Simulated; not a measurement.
## Ba2CuTeO6: parallel and opposed starts

Does Ba2CuTeO6 prefer parallel or opposed moments?

Calculated with an electronic-structure code; PBEsol with U = 6 eV on Cu d; plane-wave spin-polarised DFT, collinear, default PAW files, self-consistent single point.

### Step 1. The structure

The cell holds 20 atoms: 4 Ba, 2 Cu, 2 Te and 12 O. Its edges and angles: a = 5.740 Å, b = 5.877 Å, c = 10.144 Å, α = 105.6°, β = 90.1°, γ = 119.2°.

### Step 2. Start 1: ferro ++

The density is converged from the given moments; the state reached depends on that start.

All moments start parallel, the simplest order.

Contents of input.yaml:

```yaml
crystal:
  lattice:
    - [5.7399721597, 0.0, 0.0]
    - [-2.8673189873, 5.1303500474, 0.0]
    - [-0.0145053807, -3.1285267999, 9.6498166835]
  atoms:
    - { symbol: Ba, position: [0.12888974, 0.25741334, 0.37590949] }
    - { symbol: Ba, position: [0.87111026, 0.74258666, 0.62409051] }
    - { symbol: Ba, position: [0.71665213, 0.43143352, 0.14667728] }
    - { symbol: Ba, position: [0.28334787, 0.56856648, 0.85332272] }
    - { symbol: Cu, position: [0.5922805, 0.18610233, 0.78320736], spin: 1.0 }
    - { symbol: Cu, position: [0.4077195, 0.81389767, 0.21679264], spin: 1.0 }
    - { symbol: Te, position: [0.0, 0.0, 0.0] }
    - { symbol: Te, position: [0.5, 0.0, 0.5] }
    - { symbol: O, position: [0.36382024, 0.7286449, 0.59540379] }
    - { symbol: O, position: [0.63617976, 0.2713551, 0.40459621] }
    - { symbol: O, position: [0.28683359, 0.09686313, 0.88666504] }
    - { symbol: O, position: [0.16891391, 0.79250461, 0.36682444] }
    - { symbol: O, position: [0.81311001, 0.6320427, 0.87661663] }
    - { symbol: O, position: [0.19311232, 0.89909109, 0.10928847] }
    - { symbol: O, position: [0.62433488, 0.79255499, 0.36802349] }
    - { symbol: O, position: [0.80688768, 0.10090891, 0.89071153] }
    - { symbol: O, position: [0.83108609, 0.20749539, 0.63317556] }
    - { symbol: O, position: [0.71316641, 0.90313687, 0.11333496] }
    - { symbol: O, position: [0.18688999, 0.3679573, 0.12338337] }
    - { symbol: O, position: [0.37566512, 0.20744501, 0.63197651] }
magnetization:
  spin_polarized: true
kpoints:
  mp_grid: { grid: [6, 6, 4] }
hamiltonian:
  xc: pbesol
  hubbard:
    sites: [{ species: Cu, l: d, u_eff: 6.0 }]
    projectors: ortho-atomic
scf:
  occupations: { method: fermi_dirac, width: 0.1 }
checkpoint:
  write: ground.run
  compress: false
  write_wavefunctions: false
  write_every: 100000
```

Run with:

```console
$ dft run input.yaml --threads 32 --pin off --max-ram 92160MiB --backend cuda --events-out ev --progress --plain --runs-dir out --max-vram 78GiB
```

Numbers of over 12 decimals in the logs are rounded to 6 here.

What it wrote:

```text
Engine: dft, aarch64-unknown-linux-gnu
Pseudopotentials: kind: paw
Pseudopotential: Ba, paw, valence charge 10, recommended cutoff 420 eV (normal), Ba.paw
Pseudopotential: Cu, paw, valence charge 19, recommended cutoff 420 eV (normal), Cu.paw
Pseudopotential: Te, paw, valence charge 16, recommended cutoff 420 eV (normal), Te.paw
Pseudopotential: O, paw, valence charge 6, recommended cutoff 420 eV (normal), O.paw
Functional definition: PBEsol
  exchange = pbesol_x
  correlation = pbesol_c
device memory: the entry about to start is reckoned to put 22.5 GiB on a device that reports 181.8 GiB free (of which the cap on the GPU budget leaves the run 78.0 GiB)
GPU FFT provider: cuFFT
GPU libraries: cuBLAS 13.8.1, cuFFT 12.4.0, cuSOLVER 12.3.2
GPU matrix products: emulated (plane waves: as basis.precision tells), large ones in fixed point in workspaces of 1.00 GiB
Crystal: 20 atoms, lattice volume = 284.168 Å³
Basis set: ecut = 420 eV, 5561 PW (Γ)
Bands: 112, of which v1, the nominal top of the filled ones, is band 91 counted from 1 (90 counted from 0)
Symmetry: 2 space group operations
Space group: P-1 (ITA 2), of the structure as read, at distance tolerance 6.6e-5 Å
Magnetic group: BNS 2.4 (UNI 4), of the structure as read, at distance tolerance 6.6e-5 Å
k-points: 76 of 144
Non-local potential: Ba, projectors of the file, l = 0: 3, l = 1: 2, l = 2: 2, l = 3: 2
Non-local potential: Cu, projectors of the file, l = 0: 3, l = 1: 2, l = 2: 3, l = 3: 1
Non-local potential: Te, projectors of the file, l = 0: 2, l = 1: 2, l = 2: 2, l = 3: 2
Non-local potential: O, projectors of the file, l = 0: 2, l = 1: 2, l = 2: 1
PAW form: soft (Blöchl's): semilocal exchange-correlation on the pseudo side does not see the compensation charge
PAW frozen core: Ba, regenerated for the run's functional, and the local potential with it (the file was generated under x = pbe(κ = 0.804, μ = 0.219515), c = pbe(β = 0.066725))
PAW frozen core: Cu, regenerated for the run's functional, and the local potential with it (the file was generated under x = pbe(κ = 0.804, μ = 0.219515), c = pbe(β = 0.066725))
PAW frozen core: Te, regenerated for the run's functional, and the local potential with it (the file was generated under x = pbe(κ = 0.804, μ = 0.219515), c = pbe(β = 0.066725))
PAW frozen core: O, regenerated for the run's functional, and the local potential with it (the file was generated under x = pbe(κ = 0.804, μ = 0.219515), c = pbe(β = 0.066725))
PAW one-centre angular grid: Ba, 194 points (default); XC on 64 Gauss nodes
PAW one-centre angular grid: Cu, 590 points (default); XC on 64 Gauss nodes
PAW one-centre angular grid: Te, 590 points (default); XC on 64 Gauss nodes
PAW one-centre angular grid: O, 110 points (default); XC on 64 Gauss nodes
Initial density: superposition of atomic densities (chi_scale 0.1, normalization cell, long waves kept (reshape's long-wave potential 0.05 eV rms))
Starting moments: Σ|m| = 2 μB on 2 of 20 sites
Initial wavefunctions: pseudopotential atomic-orbital guess
GPU buffer pool allocated for 115200 grid points (all kernels)
GPU transforms: local potential and band sums: pruned to the plane-wave sphere, on 40×40×72
Functional: x = pbesol(κ = 0.804, μ = 0.123457), c = pbesol(β = 0.046)
SCF iter   1: F=—  HF=-57172.234783 eV  |F-HF|=—  |Δ(HF+E_count)|=         —  Δρ=5.10e-2 (↑4.02e-2 ↓5.10e-2)  dr2=2.55e1  dr2_m=2.23e0  M=1.048 μB ∫|m|=1.098 μB  β_m=0.30  ethr=3.10e-3  ⟨swp⟩=11.8  Hψ=91088  notcnv=0
preconditioner: auto → Kerker (q_TF=auto, 2.533 Å⁻¹)  [metal: Δε(μ)=0.030 eV  Ē_g=12.103 eV  σ=0.100 eV  W_gap=0.07  n_scr=80 (ndim 8)  ℏωp=25.9 eV  f_vac=0.000  D(μ)=4.11/eV (n_scr^D=24)]
spin=Collinear: Kerker preconditioning applied to the charge; magnetization (m = ρ↑ − ρ↓) channel mixes plain (no charge-response kernel on spin).
SCF iter   2: F=—  HF=-57169.640928 eV  |F-HF|=—  |Δ(HF+E_count)|=    2.59e0  Δρ=2.97e-2 (↑2.97e-2 ↓2.80e-2)  dr2=1.50e1  dr2_m=5.88e-1  M=1.430 μB ∫|m|=1.489 μB  β_m=0.30  ethr=3.10e-3  ⟨swp⟩=3.3  Hψ=25815  notcnv=0  defer=2155
SCF iter   3: F=—  HF=-57166.607283 eV  |F-HF|=—  |Δ(HF+E_count)|=    3.03e0  Δρ=1.54e-2 (↑1.42e-2 ↓1.54e-2)  dr2=4.48e0  dr2_m=2.15e-1  M=1.657 μB ∫|m|=1.716 μB  β_m=0.30  ethr=3.10e-3  ⟨swp⟩=4.5  Hψ=35909  notcnv=0  defer=2130
SCF iter   4: F=—  HF=-57165.281838 eV  |F-HF|=—  |Δ(HF+E_count)|=    1.33e0  Δρ=1.09e-2 (↑1.09e-2 ↓7.54e-3)  dr2=8.59e-1  dr2_m=7.39e-2  M=1.871 μB ∫|m|=1.945 μB  β_m=0.30  ethr=2.46e-3  ⟨swp⟩=5.0  Hψ=28070  notcnv=0  defer=2161
SCF iter   5: F=—  HF=-57165.225486 eV  |F-HF|=—  |Δ(HF+E_count)|=   5.64e-2  Δρ=7.14e-3 (↑7.14e-3 ↓6.29e-3)  dr2=4.02e-1  dr2_m=5.12e-2  M=1.936 μB ∫|m|=2.027 μB  β_m=1.00  ethr=4.72e-4  ⟨swp⟩=4.0  Hψ=31704  notcnv=0  defer=2162
SCF iter   6: F=—  HF=-57165.302179 eV  |F-HF|=—  |Δ(HF+E_count)|=   7.67e-2  Δρ=8.08e-3 (↑3.31e-3 ↓8.08e-3)  dr2=2.28e-1  dr2_m=1.79e-2  M=1.935 μB ∫|m|=2.063 μB  β_m=0.30  ethr=2.21e-4  ⟨swp⟩=4.0  Hψ=31666  notcnv=0  defer=2162
SCF iter   7: F=—  HF=-57165.314883 eV  |F-HF|=—  |Δ(HF+E_count)|=   1.27e-2  Δρ=1.76e-3 (↑1.72e-3 ↓1.76e-3)  dr2=2.37e-2  dr2_m=1.21e-3  M=1.966 μB ∫|m|=2.105 μB  β_m=1.00  ethr=1.25e-4  ⟨swp⟩=2.6  Hψ=25614  notcnv=0  defer=2161
SCF iter   8: F=—  HF=-57165.350062 eV  |F-HF|=—  |Δ(HF+E_count)|=   3.52e-2  Δρ=1.37e-3 (↑1.33e-3 ↓1.37e-3)  dr2=1.32e-2  dr2_m=2.52e-3  M=1.979 μB ∫|m|=2.133 μB  β_m=1.00  ethr=1.30e-5  ⟨swp⟩=2.7  Hψ=26699  notcnv=0  defer=2160
SCF iter   9: F=—  HF=-57165.377311 eV  |F-HF|=—  |Δ(HF+E_count)|=   2.72e-2  Δρ=1.33e-3 (↑4.91e-4 ↓1.33e-3)  dr2=9.31e-3  dr2_m=1.04e-3  M=1.985 μB ∫|m|=2.143 μB  β_m=1.00  ethr=7.27e-6  ⟨swp⟩=2.1  Hψ=28741  notcnv=0  defer=2160
SCF iter  10: F=—  HF=-57165.404402 eV  |F-HF|=—  |Δ(HF+E_count)|=   2.71e-2  Δρ=3.31e-3 (↑9.27e-4 ↓3.31e-3)  dr2=4.52e-2  dr2_m=3.85e-3  M=1.991 μB ∫|m|=2.153 μB  β_m=1.00  ethr=5.11e-6  ⟨swp⟩=2.2  Hψ=27143  notcnv=0  defer=2160
[...]
spin-set hold released at iteration 12 (site moments contracting): the magnetisation degrees of freedom join the quasi-Newton model from the next iteration; the mixer history was flushed
[...]
SCF iter  15: F=—  HF=-57165.446324 eV  |F-HF|=—  |Δ(HF+E_count)|=   4.85e-3  Δρ=1.30e-3 (↑3.59e-4 ↓1.30e-3)  dr2=9.35e-3  dr2_m=6.61e-4  M=1.997 μB ∫|m|=2.156 μB  β_m=0.70  ethr=1.36e-6  ⟨swp⟩=2.1  Hψ=29498  notcnv=0  defer=2158
SCF iter  16: F=—  HF=-57165.445168 eV  |F-HF|=—  |Δ(HF+E_count)|=   1.16e-3  Δρ=1.63e-4 (↑1.56e-4 ↓1.63e-4)  dr2=1.80e-3  dr2_m=1.23e-6  M=1.997 μB ∫|m|=2.152 μB  β_m=0.76  ethr=1.36e-6  ⟨swp⟩=2.3  Hψ=29245  notcnv=0  defer=2158
SCF iter  17: F=—  HF=-57165.444748 eV  |F-HF|=—  |Δ(HF+E_count)|=   4.19e-4  Δρ=1.60e-4 (↑1.07e-4 ↓1.60e-4)  dr2=9.61e-4  dr2_m=1.09e-5  M=1.997 μB ∫|m|=2.151 μB  β_m=0.88  ethr=9.90e-7  ⟨swp⟩=1.6  Hψ=18184  notcnv=0  defer=2157
SCF iter  18: F=—  HF=-57165.444225 eV  |F-HF|=—  |Δ(HF+E_count)|=   5.23e-4  Δρ=9.29e-5 (↑9.29e-5 ↓8.58e-5)  dr2=3.78e-4  dr2_m=1.23e-6  M=1.997 μB ∫|m|=2.151 μB  β_m=0.87  ethr=5.28e-7  ⟨swp⟩=2.0  Hψ=25996  notcnv=0  defer=2157
SCF iter  19: F=—  HF=-57165.444062 eV  |F-HF|=—  |Δ(HF+E_count)|=   1.63e-4  Δρ=1.02e-4 (↑6.38e-5 ↓1.02e-4)  dr2=1.64e-4  dr2_m=3.31e-6  M=1.997 μB ∫|m|=2.152 μB  β_m=0.92  ethr=2.08e-7  ⟨swp⟩=2.0  Hψ=26113  notcnv=0  defer=2157
SCF iter  20: F=—  HF=-57165.443779 eV  |F-HF|=—  |Δ(HF+E_count)|=   2.83e-4  Δρ=4.28e-5 (↑4.14e-5 ↓4.28e-5)  dr2=3.49e-5  dr2_m=1.37e-8  M=1.997 μB ∫|m|=2.152 μB  β_m=0.96  ethr=8.98e-8  ⟨swp⟩=2.0  Hψ=26813  notcnv=0  defer=2157
SCF iter  21: F=—  HF=-57165.444595 eV  |F-HF|=—  |Δ(HF+E_count)|=   8.16e-4  Δρ=3.29e-5 (↑1.03e-5 ↓3.29e-5)  dr2=4.89e-6  dr2_m=6.11e-7  M=1.997 μB ∫|m|=2.152 μB  β_m=0.98  ethr=1.92e-8  ⟨swp⟩=2.1  Hψ=27343  notcnv=0  defer=2156
SCF iter  22: F=—  HF=-57165.444597 eV  |F-HF|=—  |Δ(HF+E_count)|=   1.56e-6  Δρ=1.65e-5 (↑1.17e-5 ↓1.65e-5)  dr2=2.60e-6  dr2_m=2.53e-8  M=1.997 μB ∫|m|=2.152 μB  β_m=0.97  ethr=2.69e-9  ⟨swp⟩=2.0  Hψ=28125  notcnv=0  defer=2156
SCF iter  23: F=—  HF=-57165.444596 eV  |F-HF|=—  |Δ(HF+E_count)|=   4.30e-7  Δρ=8.38e-6 (↑6.43e-6 ↓8.38e-6)  dr2=5.36e-7  dr2_m=1.96e-8  M=1.997 μB ∫|m|=2.152 μB  β_m=0.92  ethr=1.43e-9  ⟨swp⟩=2.0  Hψ=25944  notcnv=0  defer=2156
SCF iter  24: F=-57165.444596 eV  HF=-57165.444596 eV  |F-HF|=4.11e-8  |Δ(HF+E_count)|=   1.13e-7  Δρ=2.05e-6 (↑2.02e-6 ↓2.05e-6)  dr2=7.33e-8  dr2_m=2.12e-9  M=1.997 μB ∫|m|=2.152 μB  ethr=5.49e-11  ⟨swp⟩=17.3  Hψ=114346  notcnv=0
SCF 1 converged in 24 iterations: F = -57165.444596 eV  dr2 = 7.33e-8
  greatest PAW one-centre occupation: 1.000 electrons in one spin orbital (limit 2), on the Cu atom at site 5 (counted from 0), in its partial waves of l = 0
SCF converged after 24 iterations
Magnetization: 1.9966 μB (91.9983 up, 90.0017 down)
Absolute magnetization: 2.1258 μB (∫|ρ↑−ρ↓|, with the PAW one-centre terms)
Spin contamination: 0.0049 ħ² per cell (⟨S²⟩ above its minimum at these occupations)
Per-site moments (μB) at R_I (Å): [(0.0012967, 1.128342), (0.0012967, 1.128342), (-0.00102386, 1.187349), (-0.00102386, 1.187349), (0.629344, 0.809242), (0.629344, 0.809242), (0.010203, 0.790567), (-0.00139032, 0.794079), (0.00233118, 0.794079), (0.00233118, 0.794079), (0.044158, 0.804000), (0.099272, 0.800982), (0.031308, 0.790567), (0.043680, 0.804168), (0.098718, 0.800226), (0.043680, 0.804168), (0.099272, 0.800982), (0.044158, 0.804000), (0.031308, 0.790567), (0.098718, 0.800226)]
Free energy (F): -57165.444596 eV
Harris-Foulkes:  -57165.444596 eV  (|F-HF|=4.11e-8)
Internal energy: -57165.439817 eV  (E = F + TS)
E sigma→0 (E₀):  -57165.442206 eV
Entropy (-TS):   -0.004779 eV (-0.239 meV/atom)
Fermi energy:    10.045074 eV
--- Per-component energies (eV) ---
  E_band       = -1423.533358
  E_kinetic    = 3742.796131
  E_local      = -20340.825949  (includes V_loc(G=0)·N_el)
  E_nonlocal   = 987.180445
  E_hartree    = 9298.350781
  E_xc         = -1971.441215
  E_vxc        = -2110.950357  (∫ρ·V_xc dr)
  E_hubbard    = 1.741898  (on-site DFT+U / exact-exchange correction)
  E_vhub       = -52.668048  (the Hubbard potential's part of the band-sum identity)
  E_paw        = -34820.137808  (= ΣΔE_a)
  E_vpaw       = -2245.778698  (= ΣTr[D̂ρ^β])
  E_aug_tail   = 0.029639  (compensation charges beyond the density's cutoff)
  E_ewald      = -14065.324962
  E_core_change = 2.191222  (= ΣΔE_core)
  E_smearing   = -0.004779  (= −TS)
  E_closure    = 0.000000  (closes the sum)
  Σ components = -57165.444596   (vs F -57165.444596, Δ=0.00e0)
Occupation matrices written to <dir>
```

It took 9.6 s on 1 × NVIDIA GB200 with 32 threads of Arm Neoverse V2, shared host; peak memory 1.8 GiB; 2.3 min of CPU time.

In the SCF lines HF is the Harris–Foulkes energy and dr2 the Hartree energy of the density residual, in eV; the loop may stop once dr2 is under the threshold and the program's other checks hold. Hψ counts applications of the Hamiltonian.

Site moment by atom:

```csv
atom,site moment (μB)
Ba1,0.001
Ba2,0.001
Ba3,-0.001
Ba4,-0.001
Cu5,0.629
Cu6,0.629
Te7,0.010
Te8,-0.001
O9,0.002
O10,0.002
O11,0.044
O12,0.099
O13,0.031
O14,0.044
O15,0.099
O16,0.044
O17,0.099
O18,0.044
O19,0.031
O20,0.099
```

The run ends ferromagnetic, with moments up to 0.629 μB.

### Step 3. Order 2, typed as antiferro +−

Now an order with opposed moments, at the same cutoff and smearing.

To compare like with like, the orbital state of the lowest run so far is carried over.

input.yaml: that of step 2 with these lines changed.

```diff
@@ -11,3 +11,3 @@
     - { symbol: Cu, position: [0.5922805, 0.18610233, 0.78320736], spin: 1.0 }
-    - { symbol: Cu, position: [0.4077195, 0.81389767, 0.21679264], spin: 1.0 }
+    - { symbol: Cu, position: [0.4077195, 0.81389767, 0.21679264], spin: -1.0 }
     - { symbol: Te, position: [0.0, 0.0, 0.0] }
@@ -33,3 +33,34 @@
   hubbard:
-    sites: [{ species: Cu, l: d, u_eff: 6.0 }]
+    occupation_matrices:
+      a4_more:
+        matrix:
+          - [0.9971, 0.0001, -0.0003, -0.0001, 0.0001]
+          - [0.0001, 0.9924, 0.0001, 0.0, -0.0039]
+          - [-0.0003, 0.0001, 0.9942, -0.004, 0.0]
+          - [-0.0001, 0.0, -0.004, 0.9934, -0.0001]
+          - [0.0001, -0.0039, 0.0, -0.0001, 0.9953]
+      a4_less:
+        matrix:
+          - [0.9965, 0.0029, -0.0009, -0.0009, 0.0016]
+          - [0.0029, 0.545, 0.0009, -0.002, -0.2492]
+          - [-0.0009, 0.0009, 0.9925, -0.0059, 0.0004]
+          - [-0.0009, -0.002, -0.0059, 0.9914, -0.0013]
+          - [0.0016, -0.2492, 0.0004, -0.0013, 0.8608]
+      a5_more:
+        matrix:
+          - [0.9971, 0.0001, -0.0003, -0.0001, 0.0001]
+          - [0.0001, 0.9924, 0.0001, 0.0, -0.0039]
+          - [-0.0003, 0.0001, 0.9942, -0.004, 0.0]
+          - [-0.0001, 0.0, -0.004, 0.9934, -0.0001]
+          - [0.0001, -0.0039, 0.0, -0.0001, 0.9953]
+      a5_less:
+        matrix:
+          - [0.9965, 0.0029, -0.0009, -0.0009, 0.0016]
+          - [0.0029, 0.545, 0.0009, -0.002, -0.2492]
+          - [-0.0009, 0.0009, 0.9925, -0.0059, 0.0004]
+          - [-0.0009, -0.002, -0.0059, 0.9914, -0.0013]
+          - [0.0016, -0.2492, 0.0004, -0.0013, 0.8608]
+    sites:
+      - { site: 4, l: d, u_eff: 6.0, starting_ns: [{ spin: up, occupation_matrix: a4_more }, { spin: down, occupation_matrix: a4_less }] }
+      - { site: 5, l: d, u_eff: 6.0, starting_ns: [{ spin: up, occupation_matrix: a5_less }, { spin: down, occupation_matrix: a5_more }] }
     projectors: ortho-atomic
@@ -37,2 +68,3 @@
   occupations: { method: fermi_dirac, width: 0.1 }
+  lower_state_search: "off"
 checkpoint:
```

What it wrote:

```text
[...]
GPU FFT provider: cuFFT
GPU libraries: cuBLAS 13.8.1, cuFFT 12.4.0, cuSOLVER 12.3.2
[...]
Crystal: 20 atoms, lattice volume = 284.168 Å³
Basis set: ecut = 420 eV, 5561 PW (Γ)
Bands: 112, of which v1, the nominal top of the filled ones, is band 91 counted from 1 (90 counted from 0)
Symmetry: 1 space group operations
[...]
k-points: 76 of 144 (time reversal used)
[...]
Starting moments: Σ|m| = 2 μB on 2 of 20 sites
Starting magnetic order: antiferromagnet; an inversion exchanges its spin sublattices: spin-degenerate at every k-point
[...]
GPU buffer pool allocated for 115200 grid points (all kernels)
[...]
SCF iter   1: F=—  HF=-57173.113096 eV  |F-HF|=—  |Δ(HF+E_count)|=         —  Δρ=3.78e-2 (↑3.78e-2 ↓3.78e-2)  dr2=2.46e1  dr2_m=4.95e-1  M=-0.000 μB ∫|m|=1.949 μB  β_m=0.30  ethr=3.10e-3  ⟨swp⟩=8.0  Hψ=81833  notcnv=0  defer=825
[...]
spin=Collinear: Resta preconditioning applied to the charge; magnetization (m = ρ↑ − ρ↓) channel mixes plain (no charge-response kernel on spin).
SCF iter   2: F=—  HF=-57169.354865 eV  |F-HF|=—  |Δ(HF+E_count)|=    3.76e0  Δρ=2.54e-2 (↑2.54e-2 ↓2.54e-2)  dr2=1.19e1  dr2_m=2.66e-1  M=-0.000 μB ∫|m|=1.963 μB  β_m=0.30  ethr=3.10e-3  ⟨swp⟩=3.1  Hψ=28170  notcnv=0  defer=1928
[...]
SCF iter  18: F=-57165.462956 eV  HF=-57165.462956 eV  |F-HF|=6.85e-9  |Δ(HF+E_count)|=  6.91e-10  Δρ=8.94e-7 (↑8.67e-7 ↓8.94e-7)  dr2=6.18e-9  dr2_m=3.09e-10  M=0.000 μB ∫|m|=2.041 μB  ethr=3.51e-11  ⟨swp⟩=1.7  Hψ=42910  notcnv=0
SCF 1 converged in 18 iterations: F = -57165.462956 eV  dr2 = 6.18e-9
[...]
SCF converged after 18 iterations
Magnetization: 0.0000 μB (91.0000 up, 91.0000 down)
Absolute magnetization: 2.0176 μB (∫|ρ↑−ρ↓|, with the PAW one-centre terms)
[...]
Per-site moments (μB) at R_I (Å): [(0.00254191, 1.128342), (-0.00254191, 1.128342), (0.0006828, 1.187349), (-0.000682801, 1.187349), (0.620512, 0.809242), (-0.620511, 0.809242), (-5.200604396591939e-10, 0.790567), (-2.099711513281234e-10, 0.794079), (-0.00559498, 0.794079), (0.00559497, 0.794079), (0.037526, 0.804000), (-0.092179, 0.800982), (0.00124374, 0.790567), (-0.038691, 0.804168), (-0.091383, 0.800226), (0.038691, 0.804168), (0.092179, 0.800982), (-0.037526, 0.804000), (-0.00124375, 0.790567), (0.091383, 0.800226)]
Free energy (F): -57165.462956 eV
[...]
Internal energy: -57165.459898 eV  (E = F + TS)
E sigma→0 (E₀):  -57165.461427 eV
Entropy (-TS):   -0.003058 eV (-0.153 meV/atom)
Fermi energy:    10.080387 eV
[...]
--- Specified on-site occupations, and those of the state reported ---
  electrons in the specified blocks: 18.7172 specified, 18.7254 found
  site 5 (l=d) ↑: largest change of an orbital's occupation 0.0049; electrons 4.3862 specified, 4.3921 found; spectral distance 0.0047
  site 4 (l=d) ↓: largest change of an orbital's occupation 0.0049; electrons 4.3862 specified, 4.3921 found; spectral distance 0.0047
[...]
Occupation matrices written to <dir>
```

Wall time 9.1 s (1 × NVIDIA GB200 with 32 threads); peak memory 1.8 GiB; 2.1 min of CPU time.

Site moment by atom:

```csv
atom,site moment (μB)
Ba1,0.003
Ba2,-0.003
Ba3,0.001
Ba4,-0.001
Cu5,0.621
Cu6,-0.621
Te7,0.000
Te8,0.000
O9,-0.006
O10,0.006
O11,0.038
O12,-0.092
O13,0.001
O14,-0.039
O15,-0.091
O16,0.039
O17,0.092
O18,-0.038
O19,-0.001
O20,0.091
```

The run ends antiferromagnetic, with moments up to 0.621 μB, 0.918 meV an atom below the first run in free energy.

(Part 1 of 3 ends here.)

[Logs and program files are shortened in this print: banners, set-up blocks, solver, clock and traceback lines can be left out without a mark of their own.]

[Logs are printed without paths, hosts, clocks, repeated set-up lines and the standing remarks that a program may print on its own settings, such as how far it seeks lower states.]

[Hosts, paths, dates, database ids (printed as entryN), source tags and the programs' standing remarks are cut or masked in the printed files.]

[Where a cell is said to come from a database of computed structures, the database is the Materials Project.]
